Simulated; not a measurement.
**Debugging a many-body input for SrTiO3 (I4/mcm)**

Aim: the G0W0 gap of SrTiO3 (I4/mcm). The first input has a fault.

Method: G0W0 on PBE, plane waves, PAW.

### 1. Set-up

It takes space group I4/mcm (No. 140, tetragonal). Conventional cell: a = 5.511 Å, b = 5.511 Å, c = 7.796 Å, α = 90.00°, β = 90.00°, γ = 90.00°. Nearest to Sr lie 12 O at 2.73 to 2.78 Å. Nearest to Ti lie 6 O at 1.95 Å. O has 2 Ti at 1.95 Å and 4 Sr at 2.76 Å nearest. Nearest to O lie 2 Ti at 1.95 Å and 4 Sr at 2.73 to 2.78 Å. Farther neighbours and most contacts between anions are not listed.

The cell and positions come from the Crystallography Open Database and are kept as given unless a step says otherwise. The default PAW set here is soft_2. Its files were made with PBE.

### 2. First try

The input, input.yaml:

```yaml
crystal:
  lattice:
    - [-2.7555, 2.7555, 3.898]
    - [2.7555, -2.7555, 3.898]
    - [2.7555, 2.7555, -3.898]
  atoms:
    - { symbol: Sr, position: [0.75, 0.25, 0.5] }
    - { symbol: Sr, position: [0.25, 0.75, 0.5] }
    - { symbol: Ti, position: [0.0, 0.0, 0.0] }
    - { symbol: Ti, position: [0.5, 0.5, 0.0] }
    - { symbol: O, position: [0.25, 0.25, 0.0] }
    - { symbol: O, position: [0.75, 0.75, 0.0] }
    - { symbol: O, position: [0.7451, 0.2451, 0.9902] }
    - { symbol: O, position: [0.2451, 0.2549, 0.5] }
    - { symbol: O, position: [0.2549, 0.7549, 0.0098] }
    - { symbol: O, position: [0.7549, 0.7451, 0.5] }
kpoints:
  mp_grid: { grid: [4, 4, 4] }
hamiltonian:
  xc: pbe
scf:
  occupations: { method: fixed }
gw:
  n_empty_bands: 124
  ecut_chi: 60
  qp_bands: [v3, c3]
  qp_kpoints: band_edges
  screening: { model: analytic_continuation }
```

On the command line:

```
$ dft run input.yaml --threads 3 --pin off --max-ram 92160MiB --backend cuda --events-out ev --progress --plain --runs-dir out --devices 1 --max-vram 13GiB  # rebuilt from the run's record
```

Numbers of over 12 decimals in the logs are rounded to 6 here.

The program printed:

```text
Error: YAML parse error: error: line 28 column 23: unknown variant `analytic_continuation`, expected one of godby_needs, contour_deformation
  --> <input>:28:23
   |
26 |   qp_bands: [v3, c3]
27 |   qp_kpoints: band_edges
28 |   screening: { model: analytic_continuation }
   |                       ^ unknown variant `analytic_continuation`, expected one of godby_needs, contour_deformation
```

Elapsed: 0.04 s, on 3 threads of AMD EPYC 7R13 (Zen 3), shared host; peak memory 0.027 GiB.

Q: What is the fault?

The input was rejected at the start.

The program's message: “Error: YAML parse error: error: line 28 column 23: unknown variant `analytic_continuation`, expected one of godby_needs, contour_deformation”

The fault: unknown screening model. The program knows two models, a plasmon pole and contour deformation.

### 3. A better input

G0W0 replaces the xc potential by the self-energy, built once from these orbitals. Only a window of levels is corrected, while the sums run over the empty bands that the input names.

input.yaml: that of step 2 with these lines changed.

```diff
@@ -23,6 +23,6 @@
 gw:
-  n_empty_bands: 124
-  ecut_chi: 60
+  n_empty_bands: 89
+  ecut_chi: 48
   qp_bands: [v3, c3]
   qp_kpoints: band_edges
-  screening: { model: analytic_continuation }
+  screening: { model: contour_deformation }
```

The program printed:

```text
GPUs: using 1 of 1 available (devices: 1).
[...]
device memory: the entry about to start is reckoned to put 2.7 GiB on a device that reports 60.6 GiB free (of which the cap on the GPU budget leaves the run 13.0 GiB)
GPU FFT provider: cuFFT
GPU libraries: cuBLAS 13.8.2, cuFFT 12.4.0, cuSOLVER 12.3.4
Crystal: 10 atoms, lattice volume = 118.387 Å³
Basis set: ecut = 420 eV, 2277 PW (Γ)
Bands: 50, of which v1, the nominal top of the filled ones, is band 40 counted from 1 (39 counted from 0)
Symmetry: 16 space group operations
[...]
k-points: 13 of 64
[...]
GPU buffer pool allocated for 64000 grid points (all kernels)
GPU transforms: local potential and band sums: pruned to the plane-wave sphere, on 40×40×40
[...]
SCF iter   1: F=—  HF=-15508.912014 eV  |F-HF|=—  |Δ(HF+E_count)|=         —  Δρ=1.97e-3  dr2=2.34e-3  ethr=1.77e-3  ⟨swp⟩=4.8  Hψ=2568  notcnv=0  defer=76
[...]
2    43     13.9100   -14.8642    -6.4807   -23.2101  0.7039    15.9378    15.7753  root ?
[...]
4    41     12.6676   -13.6649    -5.9697   -21.4764  0.7340    14.6193    14.5095  root ?
     4    42     13.6967   -14.3347    -6.4477   -22.6455  0.7115    15.7081    15.5598  root ?
     4    43     13.7029   -14.3266    -6.3827   -22.5651  0.7123    15.7034    15.5588  root ?
[...]
11    40      9.4355   -25.1995     5.0256   -20.1198  0.7266     9.3813     9.3814  root
[...]
11    43     13.9108   -14.7798    -6.5475   -23.1992  0.7038    15.9481    15.7826  root ?
    12    38      9.3588   -26.1042     4.9738   -21.1529  0.7364     9.3813     9.3813  root
    12    39      9.3588   -26.1042     4.9738   -21.1529  0.7364     9.3813     9.3813  root
    12    40      9.9871   -25.9020     5.0774   -20.8370  0.7320     9.9995     9.9995  root
    12    41     12.1427   -12.9723    -6.0649   -20.8926  0.7427    14.1059    13.9980  root ?
    12    42     13.8930   -14.8422    -6.4978   -23.2092  0.7042    15.9257    15.7623  root ?
    12    43     13.8930   -14.8422    -6.4978   -23.2092  0.7042    15.9257    15.7623  root ?
[key lines of the parts left out:]
SCF converged after 6 iterations
Free energy (F): -15508.913692 eV
Fermi energy:    10.073781 eV
```

It took 6.7 s on 1 × NVIDIA H100 80GB HBM3 (shared by 6 runs) with 3 threads; peak memory 1.2 GiB.

In the SCF lines HF is the Harris–Foulkes energy and dr2 the Hartree energy of the density residual, in eV; the loop may stop once dr2 is under the threshold and the program's other checks hold. Hψ counts applications of the Hamiltonian.

This step gave:

- bands summed: 129
- RPA ε∞ on this mesh (eigenvalues): 6.244, 6.244, 6.245
- plane waves in the screening matrix: 89
- q-points in the mesh: 64
- G0W0 gap on the mesh: 3.682 eV
- k of the valence top: 0, 0, 0
- k of the conduction bottom: 0, 0, 0
- starting gap on the mesh: 1.901 eV
- Z at the valence top: 0.7328
- Z at the conduction bottom: 0.7492
- least direct G0W0 gap on the computed points: 3.682 eV

The gap on the mesh goes from 1.90 eV to 3.68 eV, a correction of +1.78 eV. Between the two edge states, bare exchange in place of the xc potential would open the gap by 12.69 eV, and correlation takes back 10.91 eV.

### 4. Summary of results

- first try: refused after 0.04 s
- better run: G0W0 gap on the mesh 3.68 eV (4×4×4 mesh, 89 empty bands, screening to 48 eV)

In words: The second run differs in: empty bands, screening cutoff (eV) and frequency model. Bands and cutoff are finite, so the gap is not at the basis limit. The miss can reach some tenths of an eV and take either sign; the mesh is an error of its own. The many-body steps are scalar-relativistic: spin-orbit coupling is not in them.

[Paths, hosts, dates, memory and timing lines, banners, echoed tables and standing remarks are left out of the program output.]

[Logs are printed without paths, hosts, clocks, repeated set-up lines and the standing remarks that a program may print on its own settings, such as how far it seeks lower states.]

[Runs of the session that timed out or met a known fault of the program may be left out.]

[Cells called generated may have been cut or substituted from an entry of the Crystallography Open Database or the Materials Project.]

[Hosts, paths, dates, database ids (printed as entryN), source tags and the programs' standing remarks are cut or masked in the printed files.]
